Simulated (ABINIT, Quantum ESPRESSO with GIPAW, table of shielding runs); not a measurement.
# CsBr in space group Pm-3m: GIPAW and the converse approach side by side, part 2 of 2

How well do two plane-wave methods agree on the shieldings of CsBr in space group Pm-3m?

ABINIT 10.8.3 and Quantum ESPRESSO with GIPAW.

So far: Set-up; GIPAW: ground state; GIPAW: response.

The database entry behind the starting cell differs from later determinations by our own check (0.1 to 0.3 % short, probably kX units), so it need not match the best structure at ambient conditions.

## (4) Converse method: dipole on Cs1; PBE, zora 0, 19 Ha, 6×6×6 (shifted)

Level of this step: DFT, PBE, plane-wave PAW (JTH 2.0), scalar-relativistic datasets, non-relativistic dipole terms (zora 0), shielding from the orbital moment that a nuclear dipole induces (ABINIT).

A nuclear dipole of one atomic unit is put on one atom. The ground state with the dipole is followed by the k-derivatives of the wave functions, and the induced orbital moment, with its sign turned, is the shielding tensor applied to the dipole's direction; the site's symmetry gives the rest. The dipole breaks time reversal, so the whole zone is sampled. JTH 2.0 datasets hold the cores' Lamb term.

File run.abi:

```
ndtset 2
acell 3*1.0 Angstrom
rprim
  4.28600000 0.00000000 0.00000000
  0.00000000 4.28600000 0.00000000
  0.00000000 0.00000000 4.28600000
natom 2
ntypat 2
znucl 55 35
typat 1 2
xred
  0.00000000 0.00000000 0.00000000
  0.50000000 0.50000000 0.50000000
pseudos "Cs_PBE_JTH.xml, Br_PBE_JTH.xml"
ecut 19
pawecutdg 38
pawovlp -1
kptopt 3
ngkpt 6 6 6
nshiftk 1
shiftk 0.5 0.5 0.5
nband 8
occopt 1
nsym 1
symmorphi 0
istwfk *1
chkprim 0
chksymbreak 0
chksymtnons 0
optforces 0
optstress 0
pawcpxocc 2
usexcnhat 0
paral_atom 0
paral_kgb 0
prtden 0
prteig 0
prtebands 0
prtgsr 0
natnd 1
iatnd 1
atndlist 1 0 0
tolvrs1 1d-11
nstep1 50
rfddk2 1
rfdir2 1 1 1
iscf2 -3
getwfk2 -1
orbmag2 2
tolwfr2 1d-18
nstep2 30
prtwf2 0
```

Command:

```sh
$ abinit run.abi > log
```

Numbers of over 12 decimals in the logs are rounded to 6 here.

Log:

```text
DATASET    1 : space group P1 (#  1); Bravais aP (primitive triclinic)
[...]
Values of the parameters that define the memory need for DATASET  1.
     intxc =       0    ionmov =       0      iscf =      17    lmnmax =      18
     lnmax =       6     mgfft =      32  mpssoang =       3    mqgrid =    3001
     natom =       2  nloc_mem =       2    nspden =       1   nspinor =       1
    nsppol =       1      nsym =       1    n1xccc =       1    ntypat =       2
    occopt =       1   xclevel =       2
       mpw =        2118          nfft =       32768          nkpt =         216
 PAW method is used; the additional fine FFT grid is defined by:
   mgfftf=        48    nfftf =    110592
[...]
DATASET    2 : space group P1 (#  1); Bravais aP (primitive triclinic)
[...]
Values of the parameters that define the memory need for DATASET  2 (RF).
     intxc =       0      iscf =      -3    lmnmax =      18     lnmax =       6
     mgfft =      32  mpssoang =       3    mqgrid =    3001     natom =       2
  nloc_mem =       2    nspden =       1   nspinor =       1    nsppol =       1
      nsym =       1    n1xccc =       1    ntypat =       2    occopt =       1
   xclevel =       2
      nfft =       32768          nkpt =         216
[...]
acell      1.8897261259E+00  1.8897261259E+00  1.8897261259E+00 Bohr
              amu      1.32905430E+02  7.99040000E+01
         atndlist      1.0000000000E+00  0.0000000000E+00  0.0000000000E+00
[...]
ecut      1.90000000E+01 Hartree
           getwfk1          0
           getwfk2         -1
            iatnd        1    0
             iscf1         17
             iscf2         -3
              ixc     -101130
           jdtset        1    2
     [kpt list left out]
           kptopt           3
         kptrlatt        6    0    0      0    6    0      0    0    6
[...]
natnd           1
            natom           2
            nband           8
           ndtset           2
            ngfft          32      32      32
          ngfftdg          48      48      48
             nkpt         216
            nstep1         50
            nstep2         30
             nsym           1
           ntypat           2
        nucdipmom      1.0000000000E+00  0.0000000000E+00  0.0000000000E+00
[...]
occ      2.000000  2.000000  2.000000  2.000000  2.000000  2.000000
[...]
optforces           0
        optstress           0
           orbmag1          0
           orbmag2          2
        pawcpxocc           2
        pawecutdg      3.80000000E+01 Hartree
          pawovlp     -1.0000000000E+00
[...]
rfddk1          0
            rfddk2          1
            rprim      4.2860000000E+00  0.0000000000E+00  0.0000000000E+00
[...]
shiftk      5.00000000E-01  5.00000000E-01  5.00000000E-01
          spgroup           1
        symmorphi           0
           tolvrs1     1.00000000E-11
           tolvrs2     0.00000000E+00
           tolwfr1     0.00000000E+00
           tolwfr2     1.00000000E-18
            typat      1  2
        usexcnhat           0
           useylm           1
     [wtk list left out]
[...]
xred      0.0000000000E+00  0.0000000000E+00  0.0000000000E+00
[...]
znucl       55.00000   35.00000
[...]
dimensions: {natom: 2, nkpt: 216, mband: 8, nsppol: 1, nspinor: 1, nspden: 1, mpw: 2118, }
cutoff_energies: {ecut:  19.0, pawecutdg:  38.0, }
electrons: {nelect:   1.60000000E+01, charge:   0.00000000E+00, occopt:   1.00000000E+00, tsmear:   1.00000000E-02, }
[...]
Unit cell volume ucvol=  5.3131625E+02 bohr^3
[...]
Coarse grid specifications (used for wave-functions):
[...]
Fine grid specifications (used for densities):
[...]
1.32350113E+03                                ecore*ucvol(ha*bohr**3)
[...]
solver: {iscf: 17, nstep: 50, nline: 4, wfoptalg: 10, }
tolerances: {tolvrs: 1.00E-11, }
[...]
ETOT  1  -34.170894620278    -3.417E+01 9.036E-02 8.057E-01
 ETOT  2  -34.183060659400    -1.217E-02 1.231E-06 1.529E-01
 ETOT  3  -34.182366397663     6.943E-04 6.650E-06 5.967E-02
 ETOT  4  -34.182180565464     1.858E-04 9.074E-06 3.536E-03
 ETOT  5  -34.182213556161    -3.299E-05 2.215E-07 1.787E-04
 ETOT  6  -34.182217154062    -3.598E-06 1.257E-09 7.468E-06
 ETOT  7  -34.182217343798    -1.897E-07 2.353E-10 5.555E-07
 ETOT  8  -34.182217367203    -2.341E-08 4.143E-12 1.965E-08
 ETOT  9  -34.182217367684    -4.802E-10 2.763E-12 5.624E-10
 ETOT 10  -34.182217367692    -8.455E-12 5.044E-14 1.521E-10
 ETOT 11  -34.182217367694    -1.762E-12 3.318E-14 1.892E-11
 ETOT 12  -34.182217367693     4.619E-13 1.991E-15 2.294E-12

 At SCF step   12       nres2   =  2.29E-12 < tolvrs=  1.00E-11 =>converged.
[...]
comment   : Summary of ground state results
[...]
etotal    :  -3.41822174E+01
entropy   :   0.00000000E+00
fermie    :  -4.36417015E-02

[...]
Expectation of eigenvalue derivatives (hartree) for nkpt= 216  k points:
  (in case of degenerate eigenvalues, averaged derivative)
 [levels by k-point left out]

 Nine components of 2nd-order total energy (hartree) are
 1,2,3: 0th-order hamiltonian combined with 1st-order wavefunctions
     kin0=   1.88683849E+01 eigvalue=   3.25073447E+00  local=  -1.32844979E+01  nclr dpl0=  -4.98697771E-08
 4,5,6: 1st-order hamiltonian combined with 1st and 0th-order wfs
     kin1=  -2.05427380E+01  Hartree=   0.00000000E+00     xc=   0.00000000E+00  nclr dpl1=   0.00000000E+00
 7,8,9: eventually, occupation + non-local contributions
    edocc=   0.00000000E+00     enl0=   1.91464063E+00   enl1=  -1.15141833E+00
 10: eventually, PAW "on-site" Hxc contribution: epaw1=   0.00000000E+00
 1-10 gives the relaxation energy (to be shifted if some occ is /=2.0)
   erelax=  -1.09448943E+01
 11 Contribution from 1st-order change of wavefunctions overlap
 eovl1 =  -9.78161021E-02
  No Ewald or frozen-wf contrib.: the relaxation energy is the total one
 2DEtotal=   -0.1094489429E+02 Ha. Also 2DEtotal=   -0.297825745842E+03 eV
    (  non-var. 2DEtotal :   -1.0944894285E+01 Ha)
[...]
symkpt : not enough symmetry to change the number of k points.

 Initialisation of the first-order wave-functions :
  ireadwf=   0
[...]
solver: {iscf: -3, nstep: 30, nline: 4, wfoptalg: 10, }
tolerances: {tolwfr: 1.00E-18, }
[...]
ETOT  2  -10.944904779323     -8.003E-03 5.230E-06 0.000E+00
 ETOT  3  -10.944906126557     -1.347E-06 3.333E-09 0.000E+00
 ETOT  4  -10.944906127080     -5.235E-10 1.427E-12 0.000E+00
 ETOT  5  -10.944906127080     -3.002E-13 4.732E-15 0.000E+00
 ETOT  6  -10.944906127080     -3.730E-14 3.866E-17 0.000E+00
 ETOT  7  -10.944906127081     -1.954E-14 9.927E-19 0.000E+00

 At SCF step    7   max residual=  9.93E-19 < tolwfr=  1.00E-18 =>converged.
[...]
----iterations are completed or convergence reached----
[...]
f-sum rule ratio=    1.0667205975E+00
 Expectation of eigenvalue derivatives (hartree) for nkpt= 216  k points:
  (in case of degenerate eigenvalues, averaged derivative)
 [levels by k-point left out]

 Nine components of 2nd-order total energy (hartree) are
 1,2,3: 0th-order hamiltonian combined with 1st-order wavefunctions
     kin0=   1.88683850E+01 eigvalue=   3.25073641E+00  local=  -1.32844905E+01  nclr dpl0=   8.04841804E-08
 4,5,6: 1st-order hamiltonian combined with 1st and 0th-order wfs
     kin1=  -2.05427380E+01  Hartree=   0.00000000E+00     xc=   0.00000000E+00  nclr dpl1=  -4.52738225E-10
 7,8,9: eventually, occupation + non-local contributions
    edocc=   0.00000000E+00     enl0=   1.91464575E+00   enl1=  -1.15144491E+00
 10: eventually, PAW "on-site" Hxc contribution: epaw1=   0.00000000E+00
 1-10 gives the relaxation energy (to be shifted if some occ is /=2.0)
   erelax=  -1.09449061E+01
 11 Contribution from 1st-order change of wavefunctions overlap
 eovl1 =  -9.78146545E-02
  No Ewald or frozen-wf contrib.: the relaxation energy is the total one
 2DEtotal=   -0.1094490613E+02 Ha. Also 2DEtotal=   -0.297826068050E+03 eV
    (  non-var. 2DEtotal :   -1.0944906126E+01 Ha)
[...]
symkpt : not enough symmetry to change the number of k points.

 Initialisation of the first-order wave-functions :
  ireadwf=   0
[...]
solver: {iscf: -3, nstep: 30, nline: 4, wfoptalg: 10, }
tolerances: {tolwfr: 1.00E-18, }
[...]
ETOT  2  -10.944904780736     -8.003E-03 5.230E-06 0.000E+00
 ETOT  3  -10.944906127969     -1.347E-06 3.333E-09 0.000E+00
 ETOT  4  -10.944906128493     -5.235E-10 1.427E-12 0.000E+00
 ETOT  5  -10.944906128493     -3.659E-13 4.732E-15 0.000E+00
 ETOT  6  -10.944906128493     -1.776E-15 3.866E-17 0.000E+00
 ETOT  7  -10.944906128493      1.776E-15 9.927E-19 0.000E+00

 At SCF step    7   max residual=  9.93E-19 < tolwfr=  1.00E-18 =>converged.
[...]
----iterations are completed or convergence reached----
[...]
f-sum rule ratio=    1.0667205975E+00
 Expectation of eigenvalue derivatives (hartree) for nkpt= 216  k points:
  (in case of degenerate eigenvalues, averaged derivative)
 [levels by k-point left out]

 Nine components of 2nd-order total energy (hartree) are
 1,2,3: 0th-order hamiltonian combined with 1st-order wavefunctions
     kin0=   1.88683850E+01 eigvalue=   3.25073641E+00  local=  -1.32844905E+01  nclr dpl0=   8.04841807E-08
 4,5,6: 1st-order hamiltonian combined with 1st and 0th-order wfs
     kin1=  -2.05427380E+01  Hartree=   0.00000000E+00     xc=   0.00000000E+00  nclr dpl1=  -4.52738024E-10
 7,8,9: eventually, occupation + non-local contributions
    edocc=   0.00000000E+00     enl0=   1.91464575E+00   enl1=  -1.15144491E+00
 10: eventually, PAW "on-site" Hxc contribution: epaw1=   0.00000000E+00
 1-10 gives the relaxation energy (to be shifted if some occ is /=2.0)
   erelax=  -1.09449061E+01
 11 Contribution from 1st-order change of wavefunctions overlap
 eovl1 =  -9.78146546E-02
  No Ewald or frozen-wf contrib.: the relaxation energy is the total one
 2DEtotal=   -0.1094490613E+02 Ha. Also 2DEtotal=   -0.297826068088E+03 eV
    (  non-var. 2DEtotal :   -1.0944906127E+01 Ha)
[...]
Orbital magnetic moment computed with DFPT derivative wavefunctions

 Orbital magnetic moment, Cartesian directions :
 -5.31111238E-03  3.07360179E-10 -1.02466907E-10

 Chern vector, Cartesian directions :
 -1.39278999E-08 -3.09235333E-12  7.96318069E-13

 Orbital magnetic moment, term-by-term breakdown :
     rho(1) CC :  -4.96965037E-03  4.01440927E-10 -3.76934649E-10
    rho(1) VV1 :  -1.07884939E-03 -1.19766020E-12  5.47858697E-12
    rho(1) VV2 :   1.56132122E-05  8.65422702E-14 -5.48804942E-14
     rho(0) NL :   6.61267254E-03 -1.01772905E-10  2.26736435E-10
   <L_R> terms :   9.90867705E-05  8.80235790E-12  4.23084085E-11
 <A0.An> terms :  -5.23111368E-06  9.17484688E-16 -8.07663631E-16
    Lamb terms :  -5.98475404E-03  0.00000000E+00  0.00000000E+00
 Chern vector, term-by-term breakdown :
  Ch CC :  -3.70338814E-06 -3.11932118E-12  8.37189003E-13
 Ch vv1 :   3.68946024E-06  2.69678567E-14 -4.08709345E-14
 Ch vv2 :  -7.87475943E-22  6.93654556E-22  6.83838318E-22
[...]
---- first-order wavefunction calculations are completed ----

 respfn : d/dk was computed, but no 2DTE, so no DDB output.

== END DATASET(S) ==

[key lines of the parts left out:]
Total energy DC (eV): -2.82823189913999E+05
```

Hardware: 1 thread of Arm Neoverse N1, shared host.

Along the dipole the shielding is 5311.1 ppm. The Chern vector, which should vanish, has length 1.4e-08.

## (5) Converse method: dipole on Cs1; PBE, zora 0, 19 Ha, 4×4×4 (shifted)

Against the first converse run the mesh is changed, to see how fast the orbital moment converges.

run.abi, as its differences from that of step 4:

```diff
@@ -18,3 +18,3 @@
 kptopt 3
-ngkpt 6 6 6
+ngkpt 4 4 4
 nshiftk 1
```

Command:

```sh
$ abinit run.abi > log
```

Log:

```text
[... set-up and SCF cycles left out ...]

 Orbital magnetic moment computed with DFPT derivative wavefunctions

 Orbital magnetic moment, Cartesian directions :
 -5.32008530E-03 -1.13118600E-10 -6.14455254E-11

 Chern vector, Cartesian directions :
 -3.16067005E-07 -7.75249303E-12  3.31712592E-13

 Orbital magnetic moment, term-by-term breakdown :
     rho(1) CC :  -4.98489792E-03 -4.11150584E-10  7.91450187E-12
    rho(1) VV1 :  -1.07264862E-03  1.67455977E-12  1.75386102E-12
    rho(1) VV2 :   1.56127476E-05  5.42445026E-12 -3.04325662E-12
     rho(0) NL :   6.61281773E-03  3.14793153E-11 -1.20562333E-10
   <L_R> terms :   9.90157166E-05  2.59450527E-10  5.24906109E-11
 <A0.An> terms :  -5.23091405E-06  3.13161747E-15  1.09072878E-15
    Lamb terms :  -5.98475404E-03  0.00000000E+00  0.00000000E+00
 Chern vector, term-by-term breakdown :
  Ch CC :  -4.00639189E-06 -7.76706706E-12  2.66017283E-13
 Ch vv1 :   3.69032489E-06  1.45740354E-14  6.56953093E-14
 Ch vv2 :   1.32348898E-23 -2.70089807E-22 -1.80134872E-22
[...]
---- first-order wavefunction calculations are completed ----

 respfn : d/dk was computed, but no 2DTE, so no DDB output.

== END DATASET(S) ==
```

Along the dipole the shielding is 5320.1 ppm. The Chern vector, which should vanish, has length 3.2e-07. In mesh series on salts like this, lengths over 2.5e-7 went with errors from several ppm on light ions to many hundreds on heavy ones, so the run counts as not converged.

## (6) Converse method: dipole on Cs1; LDA, zora 0, 19 Ha, 4×4×4 (shifted)

Against the PBE run at zora 0 on the same mesh, the functional is changed.

run.abi, as its differences from that of step 5:

```diff
@@ -13,3 +13,3 @@
   0.50000000 0.50000000 0.50000000
-pseudos "Cs_PBE_JTH.xml, Br_PBE_JTH.xml"
+pseudos "Cs_LDA_JTH.xml, Br_LDA_JTH.xml"
 ecut 19
```

Command:

```sh
$ abinit run.abi > log
```

Log:

```text
[... set-up and SCF cycles left out ...]

 Orbital magnetic moment computed with DFPT derivative wavefunctions

 Orbital magnetic moment, Cartesian directions :
 -5.22780132E-03  7.14269365E-10 -1.46424073E-09

 Chern vector, Cartesian directions :
 -4.76025037E-07  5.14772330E-12  2.96510684E-12

 Orbital magnetic moment, term-by-term breakdown :
     rho(1) CC :  -5.07176542E-03  7.39902377E-10 -8.16462884E-10
    rho(1) VV1 :  -1.12017598E-03 -8.15186373E-12  8.45108720E-12
    rho(1) VV2 :   1.68350013E-05 -1.38434658E-12 -1.06645316E-12
     rho(0) NL :   6.83688524E-03 -4.69980422E-12 -6.12118254E-10
   <L_R> terms :   9.67142078E-05 -1.14019566E-11 -4.30433780E-11
 <A0.An> terms :  -4.91474212E-06  4.95945645E-15 -8.43297584E-16
    Lamb terms :  -5.98137962E-03  0.00000000E+00  0.00000000E+00
 Chern vector, term-by-term breakdown :
  Ch CC :  -4.27069635E-06  5.10559977E-12  3.03431319E-12
 Ch vv1 :   3.79467131E-06  4.21235242E-14 -6.92063553E-14
 Ch vv2 :   6.88214270E-22  1.08718605E-22  3.25673809E-22
[...]
---- first-order wavefunction calculations are completed ----

 respfn : d/dk was computed, but no 2DTE, so no DDB output.

== END DATASET(S) ==
```

Along the dipole the shielding is 5227.8 ppm. The Chern vector, which should vanish, has length 4.8e-07. In mesh series on salts like this, lengths over 2.5e-7 went with errors from several ppm on light ions to many hundreds on heavy ones, so the run counts as not converged.

## (7) All levels side by side

The runs with the dipole on the other atom differ from those above in iatnd alone.

| level | dipole on | shielding along it (ppm) | Chern vector |
| --- | --- | --- | --- |
| PBE, zora 0, 19 Ha, 6×6×6 (shifted) | Cs1 | 5311.1 | 1.4e-08 |
| PBE, zora 0, 19 Ha, 6×6×6 (shifted) | Br2 | 2382.9 | 6.9e-08 |
| PBE, zora 0, 19 Ha, 4×4×4 (shifted) | Cs1 | 5320.1 | 3.2e-07 |
| PBE, zora 0, 19 Ha, 4×4×4 (shifted) | Br2 | 2433.7 | 1.1e-06 |
| LDA, zora 0, 19 Ha, 4×4×4 (shifted) | Cs1 | 5227.8 | 4.8e-07 |
| LDA, zora 0, 19 Ha, 4×4×4 (shifted) | Br2 | 2347.2 | 1.6e-06 |

Isotropic shieldings in ppm, all without the macroscopic shape term. Core time is summed over the runs of a row, on shared hosts.

| method | functional | relativity | cutoff | mesh | core time | σ Cs1 | σ Br2 |
| --- | --- | --- | --- | --- | --- | --- | --- |
| GIPAW | PBE | scalar | 65 Ry | 6×6×6 | 21 min | 5326.2 | 2367.8 |
| converse | PBE | zora 0 | 19 Ha | 6×6×6, shifted | – | 5311.1 | 2382.9 |
| converse (too coarse for a site) | PBE | zora 0 | 19 Ha | 4×4×4, shifted | – | 5320.1 | 2433.8 |
| converse (too coarse for a site) | LDA | zora 0 | 19 Ha | 4×4×4, shifted | – | 5227.8 | 2347.2 |

## (8) What came out

| Item | Value |
| --- | --- |
| σ_iso of 133Cs (Cs1), GIPAW | 5326.2 ppm |
| σ_iso of 133Cs (Cs1), converse, zora 0 | 5311.1 ppm |
| σ_iso of 81Br (Br2), GIPAW | 2367.8 ppm |
| σ_iso of 81Br (Br2), converse, zora 0 | 2382.9 ppm |

What this shows: Without spin-orbit coupling the converse values lie -15.1 ppm (Cs1) and +15.1 ppm (Br2) from GIPAW's. The two sets of PAW files freeze different cores on Br2 (2721 against 3103 ppm), so valence and core share the total differently. From mesh 4×4×4, shifted to 6×6×6, shifted the converse values move by -9.0 ppm (Cs1) and -50.8 ppm (Br2). LDA in place of PBE moves Cs1 by -92.3 ppm and Br2 by -86.6 ppm. The mesh is too coarse for a site at least, so part of that may be mesh error. GIPAW's log warns of levels that differ between two diagonalisations, on empty bands alone, which the response doesn't use. GIPAW's log counts at most 1 level as not converged, no more than its empty bands; which ones isn't printed. pw.x replaced augmentation functions and says that this moves results, a possible part of the difference between the programs. This build of gipaw.x prints that it isn't audited and that its numbers are no references by themselves. No run here holds spin-orbit coupling, which is large on these heavy atoms and reaches their neighbours. GIPAW's mesh and the cutoffs were not varied. Atoms are fixed at the given structure, with no thermal motion. The shape term of a sphere, left out, would add about 9 ppm to every shielding, by GIPAW's valence susceptibility.

[Banner, clock, file and dataset-listing lines were taken out of the logs.]

[Logs are printed without paths, hosts, clocks, repeated set-up lines and the standing remarks that a program may print on its own settings, such as how far it seeks lower states.]

[Hosts, paths, dates, database ids (printed as entryN), source tags and the programs' standing remarks are cut or masked in the printed files.]

[This study's Quantum ESPRESSO runs used a patched development version (8.0dev).]
